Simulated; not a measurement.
# Charge state −1 of Mg_i (4-fold void) in MgH2 (P4_2/mnm), part 2 of 2

How does the lattice of MgH2 (P4_2/mnm) respond to Mg_i (4-fold void) at charge −1, and which states lie at the filling edge? The model is a cell of 72 host atoms with 1 Mg put in.

Plane-wave PAW DFT, PBEsol and r2SCAN; relaxation and single points of a defect supercell at fixed charge in a uniform background.

So far: Starting point; Relaxation, PBEsol.

**2. Relaxation, PBEsol (continued)**

Level of this step: plane-wave PAW DFT, PBEsol; relaxation of all atoms of a defect supercell at fixed charge in a uniform background.

Relaxation path:

```tsv
step	energy less that of the first step (eV)	largest force component (eV/Å)
1	0.0000	3.0659
2	-1.9943	1.2933
3	-2.6194	0.1855
4	-2.7618	0.0986
5	-2.7973	0.0920
6	-2.8171	0.1132
7	-2.8556	0.0546
8	-2.8934	0.1275
9	-2.9120	0.1765
10	-2.9776	0.0809
11	-2.9705	0.2038
12	-2.9942	0.0638
13	-2.9950	0.0330
14	-2.9986	0.0128
```

Relaxation step 11 was tried and not accepted.

The atoms that moved most (Å, from the sites as typed, ahead of the random displacement, the mean shift of all atoms taken out):

```tsv
atom	dx	dy	dz	length
Mg73	0.031	-0.045	0.712	0.714
Mg31	-0.216	-0.527	-0.050	0.571
Mg13	0.158	0.426	0.056	0.458
H41	0.291	-0.128	0.037	0.320
H21	-0.121	0.054	-0.273	0.304
H17	0.142	-0.099	0.244	0.299
H5	0.208	-0.175	-0.115	0.295
H16	0.181	0.195	0.109	0.288
```

The largest force component ends at 0.0128 eV/Å, within the tolerance of 0.02 eV/Å. The energy fell by 3.00 eV, counted from the randomly displaced start.

Neighbours of Mg73 at the end:

```tsv
atom	distance (Å)
H36	1.873
H16	1.886
H21	1.933
H17	1.946
H33	1.963
H5	2.013
Mg13	2.714
Mg31	2.731
```

**3. Single point**

The relaxed structure is kept and the sampling changed to a 2×2×2 shifted mesh. This run also reports how far each state near the gap is spread, and the spin density at the nuclei.

The sampling is now a 2×2×2 shifted mesh.

qm1_M1.point/input.yaml reads:

```yaml
crystal:
  checkpoint: "../qm1_M1.relax.run"
  host: checkpoint
total_charge: -1
basis:
  ecutwfc: 420
  xc_grid: 2
hamiltonian:
  xc: pbesol
kpoints:
  mp_grid: { grid: [2, 2, 2], shift: [0.5, 0.5, 0.5] }
magnetization:
  spin_polarized: true
  initial_magnetization: 1
  spin_locking: { lock_magnetization: hard }
scf:
  occupations: { method: fermi_dirac, width: 0.01 }
  max_iter: 60
output:
  forces: true
  eigenvalues: true
  charged_corrections:
    epsilon: [4.16, 4.16, 4.21]
    static_epsilon: [11.89, 11.89, 8.5]
    defect_position: [0.25, 0.0, 0.75]
  eigenstates: { localisation: true }
  populations: true
  efg: {}
  band_densities: [{ bands: [v1, v1] }, { bands: [c1, c1] }]
  write_density: true
  write_potential: true
  volumetric_format: npy
  elf: true
checkpoint:
  read: "../qm1_M1.relax.run"
  write: "../qm1_M1.point.run"
  compress: false
  write_wavefunctions: false
  write_every: 100000
```

Run with:

```sh
$ dft run input.yaml --threads 4 --pin off --max-ram 7536MiB --backend cpu --events-out ev --progress --plain --runs-dir out
```

Numbers of over 12 decimals in the logs are rounded to 6 here.

The program printed:

```text
[...]
crystal.checkpoint: the structure is that of <dir>, a `relax` run, at its step 14: its result, under pbesol at a charge of -1 e; 73 atoms read, 0 with a starting moment; crystal.structure_sha256 for this input is
[...]
Crystal: 73 atoms, lattice volume = 723.489 Å³
Basis set: ecut = 420 eV, 14111 PW (Γ), exchange–correlation on 120×120×128 points (8 copies of the dense FFT grid, shifted against one another)
Bands: 223, of which v1, the nominal top of the filled ones, is band 150 counted from 1 (149 counted from 0)
Symmetry: 1 space group operations
[...]
k-points: 4 of 8 (time reversal used)
[...]
Stability of the state it starts from, as read at its close in the collinear treatment: not read negative (Ritz values of 1 − χ₀K, real part plus size of imaginary part, from 1.1 to 1.4, by its mixing steps under no symmetry); [...]
Starting moments: Σ|m| = 1 μB on 73 of 73 sites; this step starts from the density that it was given
[...]
iter 1 solved again at ethr=9.15e-6 eV; its pass at ethr=3.10e-3 eV (dr2=2.73e-2 eV) is discarded
[...]
SCF iter   8: F=-48555.937129 eV  HF=-48555.937129 eV  |F-HF|=2.82e-9  |Δ(HF+E_count)|=   5.24e-9  Δρ=3.43e-7 (↑3.43e-7 ↓2.07e-7)  dr2=5.31e-9  dr2_m=2.13e-10  M=1.000 μB ∫|m|=1.043 μB  ethr=1.61e-11  ⟨swp⟩=6.0  Hψ=7001  notcnv=0
SCF 1 converged in 8 iterations: F = -48555.937129 eV  dr2 = 5.31e-9
[...]
SCF converged after 8 iterations
[...]
Magnetization: 1.0000 μB (150.0000 up, 149.0000 down)
Absolute magnetization: 1.0429 μB (∫|ρ↑−ρ↓|, with the PAW one-centre terms)
[...]
Per-site moments (μB) at R_I (Å): [(0.00321378, 0.792740), (0.00588807, 0.780742), (0.00200562, 0.760172), [... 70 left out ...]
Free energy (F): -48555.937129 eV
[...]
Internal energy: -48555.936296 eV  (E = F + TS)
E sigma→0 (E₀):  -48555.936713 eV
Entropy (-TS):   -0.000833 eV (-0.011 meV/atom)
Fermi energy:    6.215579 (↑ 6.240476, ↓ 6.007617) eV
[...]
--- Forces (eV/Å), atoms counted from 1 ---
  atom   1  Mg    -0.00383466     0.01775685     0.00744008
  atom   2  Mg    -0.00504455    -0.05983609     0.03156411
  [... 2 atoms left out ...]
  atom   5  H     -0.04498726     0.01089689    -0.06782155
  [... 7 atoms left out ...]
  atom  13  Mg    -0.01681210     0.02558165     0.00460345
  atom  14  Mg     0.00657801    -0.01268354    -0.00156030
  [... 1 atom left out ...]
  atom  16  H      0.04396875    -0.09355864    -0.10274882
  atom  17  H     -0.01488649    -0.02903528    -0.04712840
  [... 3 atoms left out ...]
  atom  21  H      0.01852212     0.04145943     0.06659931
  [... 11 atoms left out ...]
  atom  33  H      0.02999392    -0.00548108     0.07594014
  [... 2 atoms left out ...]
  atom  36  H     -0.07170297     0.10789456     0.04035491
  [... 13 atoms left out ...]
  atom  50  Mg     0.01582049     0.01573180    -0.03228105
  [... 22 atoms left out ...]
  atom  73  Mg    -0.00787249    -0.00292005     0.03239828
  max |Σ_I F_I| component: 4.39e-6 eV/Å
--- PAW observables at the nuclei: V_zz in 10²¹ V/m², potentials from the cell's mean, atoms counted from 1 ---
  [... 8 lines on atoms farther from the defect left out ...]
  atom   5  H  V_zz =    -0.322222   η = 0.6640   by run symmetry: allowed
            electrostatic potential = -38.092926 V   contact ρ = 2.727060 e/Å³   contact ρ_s (e/Å³): all electrons -0.012696, valence -0.012781
  [... 14 lines on atoms farther from the defect left out ...]
  atom  13  Mg V_zz =    -1.319232   η = 0.4156   by run symmetry: allowed
[...]
atom  14  Mg V_zz =    -0.914276   η = 0.7497   by run symmetry: allowed
[...]
atom  16  H  V_zz =    -0.255013   η = 0.4672   by run symmetry: allowed
[...]
atom  17  H  V_zz =    -0.304489   η = 0.9119   by run symmetry: allowed
[...]
atom  21  H  V_zz =    +0.333137   η = 0.8284   by run symmetry: allowed
[...]
atom  33  H  V_zz =    +0.353624   η = 0.9172   by run symmetry: allowed
[...]
atom  36  H  V_zz =    -0.223431   η = 0.5309   by run symmetry: allowed
[...]
atom  50  Mg V_zz =    -1.054099   η = 0.4566   by run symmetry: allowed
[...]
atom  73  Mg V_zz =    -0.872220   η = 0.9007   by run symmetry: allowed
[...]
F Makov-Payne    = n/a  (the rows are of the electrons' constant alone; dft place-levels tells what screens the charge)
[...]
--- Band table (eV; the first three rows and the last of 8) ---
[...]
[... further k-points left out ...]
--- Löwdin populations: 73 sites ---
  site symbol       q [e]    m [muB]
     0     Mg      8.6392     0.0228
     1     Mg      8.6755     0.0372
  [... 2 atoms left out ...]
     4      H      1.6527    -0.0006
  [... 7 atoms left out ...]
    12     Mg      8.6637     0.0256
    13     Mg      8.6734     0.0350
  [... 1 atom left out ...]
    15      H      1.6363    -0.0002
    16      H      1.6477    -0.0022
  [... 3 atoms left out ...]
    20      H      1.6458    -0.0026
  [... 11 atoms left out ...]
    32      H      1.6467    -0.0013
  [... 2 atoms left out ...]
    35      H      1.6342    -0.0007
  [... 13 atoms left out ...]
    49     Mg      8.6882     0.0477
  [... 22 atoms left out ...]
    72     Mg      8.6713     0.0151
  spilling = 0.010935 (of n_electrons = 299.000000)
--- Band densities, each state counted as filled ---
  window                                       electrons  max residual (eV)  cut levels
  bands: [v1, v1]                    1.000000 + 1.000000             1.5e-4           0
  bands: [c1, c1]                    1.000000 + 1.000000             1.7e-4           0
```

It took 42 s on 4 threads of Intel Xeon 6975P-C (Granite Rapids), shared host; peak memory 3.4 GiB.

The column dr2 measures how far the density is from self-consistency, as an energy; F and HF (Harris–Foulkes) agree once it is small.

Under PBEsol at a 2×2×2 shifted mesh the largest force component on this structure is 0.11 eV/Å, so it isn't at rest in these settings.

States next to the filling edge at the first k-point, on the run's own zero (eigenstates.tsv). The participation number counts the atoms that a state is spread over, of 73; bands count from 0.

```tsv
spin	band	energy (eV)	occupation	participation	largest share on	share
down	143	1.836	1.00	40.7	H28	0.05
down	144	1.887	1.00	35.5	H28	0.06
down	145	1.936	1.00	42.5	H66	0.04
down	146	2.009	1.00	34.8	H24	0.05
down	147	2.190	1.00	34.0	H29	0.06
down	148	5.694	1.00	65.1	H17	0.03
down	149	6.226	0.00	54.5	H16	0.04
down	150	6.423	0.00	61.0	H34	0.03
down	151	6.635	0.00	56.3	H36	0.04
down	152	6.674	0.00	57.5	Mg13	0.04
down	153	6.718	0.00	60.8	H54	0.03
up	144	1.871	1.00	35.2	H28	0.06
up	145	1.920	1.00	42.4	H58	0.04
up	146	1.992	1.00	34.8	H30	0.05
up	147	2.175	1.00	33.8	H29	0.06
up	148	5.602	1.00	63.2	H17	0.03
up	149	6.115	1.00	51.9	H16	0.05
up	150	6.372	0.00	61.4	H5	0.03
up	151	6.557	0.00	55.2	H36	0.04
up	152	6.605	0.00	55.4	Mg13	0.04
up	153	6.664	0.00	61.4	H70	0.03
up	154	6.746	0.00	58.7	H18	0.04
```

Under PBEsol at the first k-point of a 2×2×2 shifted mesh, the highest filled state is spin up, spread over 52 of 73 atoms, and the lowest empty one, 0.11 eV above it, is spin down, spread over 54 of 73 atoms.

Löwdin populations of the atoms near the centre, and their excess over far atoms of the same element, which can also hold differences between inequivalent host sites (the log counts sites from 0):

```tsv
atom	distance from the centre (Å)	electrons	excess
Mg73	0.71	8.671	0.059
H17	1.55	1.648	-0.021
H33	1.59	1.647	-0.022
H36	1.98	1.634	-0.035
H16	2.07	1.636	-0.033
H21	2.49	1.646	-0.023
H5	2.54	1.653	-0.016
Mg14	2.59	8.673	0.061
```

The atoms' spheres hold 0.17 of the 1 μB, none over 0.01 μB.

Isotropic hyperfine couplings from the contact spin densities (Fermi contact term with core polarisation, no dipolar part), the largest:

```tsv
atom	isotope	distance from the centre (Å)	contact spin density (e/Å³)	A (MHz)
Mg31	25Mg	2.86	0.689	-28.0
Mg50	25Mg	2.62	0.652	-26.5
Mg2	25Mg	3.37	0.526	-21.3
Mg38	25Mg	3.37	0.524	-21.2
Mg14	25Mg	2.59	0.413	-16.7
Mg44	25Mg	4.39	0.391	-15.9
Mg13	25Mg	2.79	0.374	-15.2
Mg8	25Mg	4.37	0.352	-14.3
Mg25	25Mg	3.15	0.335	-13.6
Mg19	25Mg	4.28	0.335	-13.6
```

Spin density in the ac plane at fractional y = 0.000, through the centre, with atoms of Mg within 0.45 Å of it.

Values in units of 1e-2 e/Å³, 13 rows by 16 columns, each cell a mean:
```
0.4 0.7 0.6 0.2 0.1 0.4 0.6 0.4 0.2 0.1 0.1 0.0 0.0 0.1 0.2 0.2
0.5 0.5 0.4 0.2 0.1 0.1 0.1 0.2 0.2 0.2 0.1 0.1 0.1 0.1 0.3 0.4
0.3 0.2 0.1 0.1 0.2 0.4 0.5 0.4 0.3 0.1 0.1 0.1 0.1 0.2 0.3 0.4
0.2 0.3 0.2 0.1 0.3 0.9 1.3 0.8 0.3 0.1 0.1 0.0 0.1 0.2 0.2 0.2
0.2 0.4 0.4 0.3 0.4 0.7 1.0 0.5 0.3 0.1 0.1 0.0 0.0 0.1 0.1 0.2
0.1 0.2 0.3 0.4 0.4 0.4 0.4 0.2 0.1 0.1 0.1 0.1 0.1 0.1 0.1 0.1
0.1 0.1 0.2 0.3 0.3 0.2 0.1 0.1 0.1 0.2 0.1 0.1 0.1 0.2 0.2 0.2
0.1 0.1 0.1 0.1 0.2 0.2 0.3 0.2 0.1 0.1 0.1 0.0 0.1 0.2 0.2 0.2
0.2 0.1 0.1 0.0 0.0 0.2 0.3 0.2 0.2 0.1 0.0 0.0 0.0 0.1 0.2 0.1
0.1 0.2 0.2 0.1 0.1 0.2 0.2 0.2 0.1 0.2 0.1 0.1 0.1 0.1 0.2 0.1
0.1 0.1 0.1 0.3 0.3 0.3 0.2 0.1 0.2 0.2 0.2 0.1 0.1 0.1 0.2 0.2
0.1 0.1 0.2 0.3 0.4 0.5 0.5 0.3 0.1 0.1 0.1 0.1 0.1 0.1 0.2 0.1
0.2 0.4 0.4 0.3 0.4 0.6 0.8 0.4 0.2 0.1 0.0 0.0 0.0 0.1 0.2 0.2
```
Columns run along a (9.0 Å), rows up along c (9.0 Å). Atoms in or near the plane, at fractional coordinates: Mg at (0.98, 0.01), Mg at (0.00, 0.33), Mg at (0.97, 0.66), Mg at (0.52, 0.01), Mg at (0.50, 0.33), Mg at (0.53, 0.66), Mg at (0.25, 0.83).

Electrostatic potential energy in the ac plane at fractional y = 0.000, through the centre, with atoms of Mg within 0.45 Å of it. With pseudopotentials it is smooth inside the atoms' cores, unlike the true potential.

Values in eV, 13 rows by 16 columns, each cell a mean:
```
-26  -1   3   1   0   3   2 -14 -39 -18   2   7   7   5  -7 -36
  2   4  -1 -31 -46 -11   3   3   1   3   6   7   8   7   4   2
  3   4  -2 -38 -55 -14   2   3   2   4   6   7   8   7   4   2
-23  -1   3  -1  -4   1   2 -10 -33 -16   2   7   7   5  -7 -34
-45  -3   5   6   7   6   2 -25 -65 -38   0   6   7   4 -16 -62
 -5   3   7   8   8   8   5  -2 -12  -5   4   7   7   6   0  -9
  3   6   7   8   8   8   6   4   3   5   7   8   8   7   6   3
-18  -2   6   8   8   7   2 -12 -17  -2   6   8   8   7   2 -12
-65 -16   4   8   8   6  -4 -50 -65 -16   4   8   8   6  -4 -50
-21  -2   6   8   8   7   2 -15 -22  -3   5   8   8   7   2 -14
  3   5   7   8   8   8   6   4   3   5   7   8   8   7   6   3
 -4   4   7   8   8   7   5  -1  -8  -2   5   7   7   6   1  -8
-45  -3   5   7   7   6   2 -26 -63 -33   1   7   7   4 -14 -60
```
Columns run along a (9.0 Å; values clipped at the 3rd and 97th percentile), rows up along c (9.0 Å). Atoms in or near the plane, at fractional coordinates: Mg at (0.98, 0.01), Mg at (0.00, 0.33), Mg at (0.97, 0.66), Mg at (0.52, 0.01), Mg at (0.50, 0.33), Mg at (0.53, 0.66), Mg at (0.25, 0.83).

Valence density in the ac plane at fractional y = 0.000, through the centre, with atoms of Mg within 0.45 Å of it. It is the smooth field of the valence electrons, not physical close to the nuclei.

Values in e/Å³, 13 rows by 16 columns, each cell a mean:
```
 3  0  0  0  0  0  0  1  6  2  0  0  0  0  0  5
 0  0  0  4  9  1  0  0  0  0  0  0  0  0  0  0
 0  0  0  6 13  1  0  0  0  0  0  0  0  0  0  0
 2  0  0  0  0  0  0  1  4  1  0  0  0  0  0  5
 7  0  0  0  0  0  0  2 18  5  0  0  0  0  1 16
 0  0  0  0  0  0  0  0  1  0  0  0  0  0  0  1
 0  0  0  0  0  0  0  0  0  0  0  0  0  0  0  0
 2  0  0  0  0  0  0  1  2  0  0  0  0  0  0  1
17  1  0  0  0  0  0  9 17  1  0  0  0  0  0  9
 2  0  0  0  0  0  0  1  2  0  0  0  0  0  0  1
 0  0  0  0  0  0  0  0  0  0  0  0  0  0  0  0
 0  0  0  0  0  0  0  0  1  0  0  0  0  0  0  0
 7  0  0  0  0  0  0  3 16  4  0  0  0  0  1 14
```
Columns run along a (9.0 Å), rows up along c (9.0 Å). Atoms in or near the plane, at fractional coordinates: Mg at (0.98, 0.01), Mg at (0.00, 0.33), Mg at (0.97, 0.66), Mg at (0.52, 0.01), Mg at (0.50, 0.33), Mg at (0.53, 0.66), Mg at (0.25, 0.83).

**4. Single point, r2SCAN**

r2SCAN on the same structure is run to see how far the result rests on the functional, though not on the errors that semilocal functionals share; the sampling changes too, to one point at (¼, ¼, ¼), so differences hold both changes.

The sampling is now one point at (¼, ¼, ¼).

qm1_M1.r2scan/input.yaml reads:

```yaml
crystal:
  checkpoint: "../qm1_M1.relax.run"
  host: checkpoint
total_charge: -1
basis:
  ecutwfc: 500
  xc_grid: 2
hamiltonian:
  xc: r2scan
kpoints:
  mp_grid: { grid: [1, 1, 1], shift: [0.25, 0.25, 0.25] }
magnetization:
  spin_polarized: true
  initial_magnetization: 1
  spin_locking: { lock_magnetization: hard }
scf:
  occupations: { method: fermi_dirac, width: 0.01 }
  max_iter: 60
output:
  forces: true
  eigenvalues: true
  charged_corrections:
    epsilon: [4.16, 4.16, 4.21]
    static_epsilon: [11.89, 11.89, 8.5]
    defect_position: [0.25, 0.0, 0.75]
checkpoint:
  write: "../qm1_M1.r2scan.run"
  compress: false
  write_wavefunctions: false
  write_every: 100000
```

The program printed:

```text
[...]
Warning: This run holds its total moment fixed (magnetization.spin_locking.lock_magnetization: hard) and mixes its density by anderson or broyden (scf.mixing.algorithm, typed or taken by auto). [...]
[...]
Crystal: 73 atoms, lattice volume = 723.489 Å³
Basis set: ecut = 500 eV, 18381 PW (Γ), exchange–correlation on 144×144×144 points (8 copies of the dense FFT grid, shifted against one another)
Bands: 223, of which v1, the nominal top of the filled ones, is band 150 counted from 1 (149 counted from 0)
Symmetry: 1 space group operations
[...]
k-points: 1
[...]
Starting moments: Σ|m| = 1 μB on 73 of 73 sites
[...]
--- Forces (eV/Å), atoms counted from 1 ---
  atom   1  Mg     0.04443603     0.02093208     0.00415840
  atom   2  Mg     0.01790609    -0.02622549    -0.00200514
  [... 2 atoms left out ...]
  atom   5  H     -0.00901515    -0.01691202     0.01129217
  [... 7 atoms left out ...]
  atom  13  Mg    -0.00530155    -0.04544876     0.01923226
  atom  14  Mg     0.03069528    -0.01702149     0.00426130
  [... 1 atom left out ...]
  atom  16  H     -0.06649897    -0.03998528     0.06874502
  atom  17  H      0.02544430     0.00296235    -0.00528675
  [... 3 atoms left out ...]
  atom  21  H     -0.06549682     0.04537797     0.01265224
  [... 11 atoms left out ...]
  atom  33  H     -0.04541423    -0.00130581     0.00175855
  [... 2 atoms left out ...]
  atom  36  H      0.07425266     0.06924347    -0.01229749
  [... 13 atoms left out ...]
  atom  50  Mg    -0.04396843     0.00549207    -0.02778580
  [... 22 atoms left out ...]
  atom  73  Mg     0.03698945    -0.02685741    -0.03387559
  max |Σ_I F_I| component: 1.54e-3 eV/Å
[...]
--- Band table (eV) ---
[...]
[key lines of the parts left out:]
SCF converged after 14 iterations
Magnetization: 1.0000 μB (150.0000 up, 149.0000 down)
Free energy (F): -48933.693860 eV
Fermi energy:    6.612264 (↑ 6.657504, ↓ 6.444344) eV
```

It took 23 s on 4 threads; peak memory 2.6 GiB.

Under r2SCAN at one point at (¼, ¼, ¼) the largest force component on this structure is 0.07 eV/Å. Filled and empty levels lie 0.26 eV apart, against 0.15 eV under PBEsol at the same k-points.

The atoms' spheres hold 0.17 of the 1 μB, none over 0.02 μB.

From the caveats of place-levels on the PBEsol run of this state at a 2×2×2 shifted mesh, each cut to its opening words:

- charge −1 (1 μB): it parts from the run at its places by a charge that spreads by about 2.9 Å along one vector (1.6 Å or more is wide), by its potential at epsilon [4.16, 4.16, [...]
- charge −1 (1 μB): a band-filling correction moves a carrier to the host's band edge, which changes its energy by -0.535 eV
- charge −1 (1 μB): its alignment with the host at atomic sites is doubtful: the mean over the far sites moves by -0.1256 eV from their farther parts to their nearer, more than [...]
- charge −1 (1 μB): its displacements don't fall off away from the defect: farther atoms stand 0.076 Å off the host's places
- charge −1 (1 μB): its moments are held at its close (magnetization.spin_locking), by a field of 0.007 eV a Bohr magneton, and its energy and levels are of the state that this [...]

**5. Summary of results**

```yaml
charge: −1
total_moment: 1.00 μB, locked in the input
energy_gained_in_the_first_finished_relaxation_of_this_state_as_set_up: 3.00 eV, from the start as set up
largest_displacement_from_the_places_given_at_the_start_pbesol: 0.71 Å
neighbours_of_mg73_pbesol: H 1.87, H 1.89, H 1.93, H 1.95, H 1.96, H 2.01 Å
highest_filled_state_at_the_first_k_point: spin up, spread over 52 of 73 atoms
lowest_empty_state_at_the_first_k_point: 0.11 eV above it, spin down, spread over 54 of 73 atoms
```

What this shows: At charge −1 the cell relaxes by 3.00 eV from its start (a figure that depends in part on that start) in its first finished relaxation; after the last one (PBEsol) atoms stand up to 0.71 Å from the places given at the start; at the first k-point the highest filled state is spread over 52 of 73 atoms and the lowest empty one lies 0.11 eV above it. place-levels (PBEsol) holds charge −1 at 1 μB, and puts (0/−1) at 3.63 eV (with band filling) above the valence top, with a gap of 3.47 eV. The energy fell by 2.999 eV from the randomly displaced start; against the sites as typed, Mg73 ends farthest off, by 0.71 Å, once the mean shift is taken out. Mg73 ends 0.71 Å from where it was put, so the defect's name tells the start alone. Atoms in the farther half of the cell moved by 0.11 Å (median): the host may distort by itself, the coarse k-points may move its atoms, or the cell is too small for the defect's strain, so these moves and energies may not be those of an isolated defect. Under PBEsol at a 2×2×2 shifted mesh the largest force component on this structure is 0.11 eV/Å, so it isn't at rest in these settings. Against a neutral run at the same places, place-levels reads the difference in charge as wide (2.92 Å where it is widest against the cell, wide from 1.56 Å); the carrier so read can be that of either run. Under PBEsol at a 2×2×2 shifted mesh, the place-levels run that reads this state adds a band-filling term of -0.53 eV, which it does where it finds carriers beyond a band edge of the host. Under PBEsol the spin or a carrier reads as spread out; as far as it is, those hyperfine couplings shrink as the cell grows and aren't those of a centre alone. Keep in mind: the images are only 9.0 Å apart; PBEsol makes the gap too small and tends to spread out bound carriers; force components of up to 0.11 eV/Å remain in a run at the final settings.

[Logs are printed without paths, hosts, clocks, repeated set-up lines and the standing remarks that a program may print on its own settings, such as how far it seeks lower states.]

[Hosts, paths, dates, database ids (printed as entryN), source tags and the programs' standing remarks are cut or masked in the printed files.]

[A defect's name tells the site on which it was built; relaxed atoms can leave that site.]

[For some hosts the program warned that the k-mesh of the response run may be too coarse for force constants and the static dielectric constant; such warnings are not shown here.]
